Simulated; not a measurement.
**MnS2: checking a spin model with pencil and paper**

The couplings of MnS2 come from one DFT run. What ordering temperature do they give in mean field, and can the program's values be reproduced by hand?

Main program and level: unnamed code; PBEsol with U = 4 eV on Mn d; plane-wave spin-polarised DFT, collinear, PAW, exchange couplings from one run's states; PAW set soft_1.

In doubt: couplings from runs with rigid moments are approximate, which bears on exchange couplings and what follows from them.

**1. The starting structure**

Symmetry: R-3m, No. 166, trigonal system. The conventional cell has a = 3.362 Å, b = 3.362 Å, c = 19.585 Å, α = 90.00°, β = 90.00°, γ = 120.00°. Nearest to Mn lie 6 S at 2.34 Å. S has 3 Mn at 2.34 Å nearest. Farther neighbours and most contacts between anions are not listed.

**2. Given**

Contents of input.yaml:

```yaml
crystal:
  lattice:
    - [1.6810790954, 0.9705714683, 6.5283768419]
    - [-1.6810790954, 0.9705714683, 6.5283768419]
    - [0.0, -1.9411429365, 6.5283768419]
  atoms:
    - { symbol: Mn, position: [0.0, 0.0, 0.0], spin: 3.4 }
    - { symbol: S, position: [0.5999291, 0.5999291, 0.5999291] }
    - { symbol: S, position: [0.4000709, 0.4000709, 0.4000709] }
magnetization:
  spin_polarized: true
kpoints:
  mp_grid: { grid: [10, 10, 10] }
  band_path:
    path:
      - [0.0, 0.0, 0.0]
      - [0.5, 0.5, 0.5]
      - [0.8185982244, 0.1814017756, 0.5]
      - [0.5, -0.1814017756, 0.1814017756]
      - [0.5, 0.0, 0.0]
      - [0.0, 0.0, 0.0]
      - [0.3407008878, -0.3407008878, 0.0]
    npoints: 11
hamiltonian:
  xc: pbesol
  hubbard:
    sites: [{ species: Mn, l: d, u_eff: 4.0, starting_ns: occupation_matrices }]
    projectors: ortho-atomic
  pseudopotentials: { kind: paw, paw: { folder: soft_1 }, xc_functional: pbe }
scf:
  occupations: { method: fermi_dirac, width: 0.05 }
  lower_state_search: "off"
output:
  write_bands: true
  eigenstates:
    nscf_kmesh: { grid: [10, 10, 10] }
    top_band: c28
    exchange_couplings: { magnetic: [{ species: Mn }] }
checkpoint:
  read: ground.run
```

Run with:

```bash
> dft run input.yaml --threads 4 --pin off --max-ram 8192MiB --backend cpu --events-out ev --progress --plain --runs-dir out
```

Numbers of over 12 decimals in the logs are rounded to 6 here.

The log of the run:

```text
[...]
k-point 0 ↑: bands = [... 10 lower, 1.2381, 2.9624, 5.3938, 6.0342, 6.0342, 7.7185, 7.7185, 11.7647, ... 2 higher]
  k-point 1 ↑: bands = [... 10 lower, 1.2147, 2.9298, 5.4292, 5.5967, 5.9012, 7.1504, 7.6176, 12.1253, ... 2 higher]
  k-point 2 ↑: bands = [... 10 lower, 1.1218, 2.8043, 4.4290, 5.4908, 5.5261, 6.4325, 7.4573, 12.4311, ... 2 higher]
  k-point 115 ↓: bands = [... 10 lower, 5.8087, 5.8087, 7.6636, 7.6636, 8.5752, 9.5492, 9.5492, 11.8588, ... 2 higher]
Occupation matrices written to <dir>
[key lines of the parts left out:]
SCF converged after 12 iterations
Magnetization: 3.0002 μB (15.0001 up, 11.9999 down)
Free energy (F): -5637.817878 eV
Fermi energy:    6.049415 eV
```

It took 4.8 min on 4 threads of Arm Neoverse V1, shared host; peak memory 1.7 GiB; 19 min of CPU time.

This run about the ferromagnetic state, at constrained moments, gave the couplings below. The convention is E = −Σ J_ij e_i·e_j over ordered pairs of unit vectors, so every pair counts twice and J > 0 favours parallel moments. The Mn atoms that carry the moments see the same couplings, so one of them stands for all; s is +1 for neighbours whose moment is parallel in this state and −1 for opposed ones.

| distance (Å) | neighbours z | s | J (meV) |
| --- | --- | --- | --- |
| 3.36 | 6 | +1 | 10.4 |
| 5.82 | 6 | +1 | 0.673 |
| 6.72 | 6 | +1 | -1.49 |

Shells beyond 6.72 Å are left out: from this cut on the running sum stays, over the next shells, within 2.5 % of the sum out to 11.6 Å, so closeness to the program's value is partly built in; the exercise shows the formula.

**3. Mean-field temperature**

In mean field each spin sees h = 2 J₀ m along its own direction, with J₀ = Σ z s J (the 2 comes from counting each pair twice). For classical unit spins m = coth x − 1/x with x = h/k_BT, which is x/3 for small x, so order sets in at k_BT = 2 J₀/3.

| distance (Å) | z × s × J | term (meV) | running J₀ (meV) | 2 J₀/3k_B (K) |
| --- | --- | --- | --- | --- |
| 3.36 | 6 × (+1) × (10.4) | 62.4 | 62.4 | 483 |
| 5.82 | 6 × (+1) × (0.673) | 4.04 | 66.4 | 514 |
| 6.72 | 6 × (+1) × (-1.49) | -8.94 | 57.5 | 445 |

With k_B = 0.08617 meV/K: T = 2 × 57.50 / (3 × 0.08617) = 445 K. The program, summing all shells, gives 454 K.

**4. Spin waves**

A small precession e_i ∝ exp(iq·R_i) about the ferromagnet obeys ħω(q) = (2g/μ)[J(0) − J(q)], without damping, with g = 2, μ = 3.006 the moment in Bohr magnetons that a rotation carries, and J(q) = Σ J cos(q·R). At the point L, q = (0.500, 0.000, 0.000) in fractions of the reciprocal vectors:

| distance (Å) | z | Σ cos(q·R) | (z − Σ cos) × J (meV) |
| --- | --- | --- | --- |
| 3.36 | 6 | -2.00 | 83.2 |
| 5.82 | 6 | -2.00 | 5.38 |
| 6.72 | 6 | 6.00 | 0 |

The sum is 88.6 meV, so ħω = 4 × 88.58 / 3.006 = 118 meV. The program's branch has 121 meV there.

**5. A check against total energies**

The energy of a collinear order is −Σ z s J a spin, with the signs s of that order. Summed by program over every pair out to 11.6 Å, against the free energies of self-consistent runs at a smearing of 0.05 eV (meV a magnetic atom, above «ferro +»; q in fractions of the reciprocal vectors of the smallest cell):

| typed order | from the couplings | self-consistent | largest moment (μB) |
| --- | --- | --- | --- |
| antiferro q=(0,0,1/2) +− | 90.4 | 88.4 | 3.28 |

**6. Outcome**

```yaml
j0_from_the_table: 57.5 meV
mean_field_temperature_by_hand: 445 K
mean_field_temperature_of_the_program: 454 K
magnon_at_l_by_hand_and_by_the_program: 118 and 121 meV
```

**Reading.** The table gives J₀ = 57.5 meV and a mean-field temperature of 445 K, 2.0 % from the program's value. Summed by distance, the neighbours at 3.36 Å support the order most, with 62.4 meV. The negative terms, 1 of 3, work against the order and lower J₀ by 8.94 meV together. The couplings miss the energies of the other orders by up to 2 %; leaving out the last 1 Å of pairs moves the sums by up to 0.0146 meV. Couplings as large as those listed do not join the spins in all three directions, so the real order hangs on weaker ones, and an isotropic model of layers or chains alone would not order above 0 K. Mean field leaves out fluctuations and overshoots; the program gave no Tyablikov temperature for this state.

To bear in mind: In sibling runs with other settings (the kind of rotation, the Hubbard U and strain; 1 of 12 at rigid moments) the mean-field temperature, where this order stays the lowest by its couplings, runs from 356 to 665 K; it is not, or not firmly, in 4 (rigid moments, U = 2 eV on Mn d, isotropic strain -4 % and U = 0). This exercise is set only for crystals whose listed pairs give the program's mean-field value within 4 %, so that agreement is no test of the method. Temperatures are for classical spins of fixed length. The cell is a computed entry of a database, at its computed volume; whether it is the phase that this substance takes at low temperature was not checked, so the results belong to this structure alone. Left out of this account: 1 Monte Carlo run that failed a check (kept pairs that miss the full mean field or do not join the spins in all directions, a cold end out of equilibrium, or a doubtful anisotropy). The program's own search for lower states was off in the run that this rests on.

[Logs and program files are shortened in this print: banners, set-up blocks, solver, clock and traceback lines can be left out without a mark of their own.]

[Logs are printed without paths, hosts, clocks, repeated set-up lines and the standing remarks that a program may print on its own settings, such as how far it seeks lower states.]

[Hosts, paths, dates, database ids (printed as entryN), source tags and the programs' standing remarks are cut or masked in the printed files.]

[Where a cell is said to come from a database of computed structures, the database is the Materials Project.]
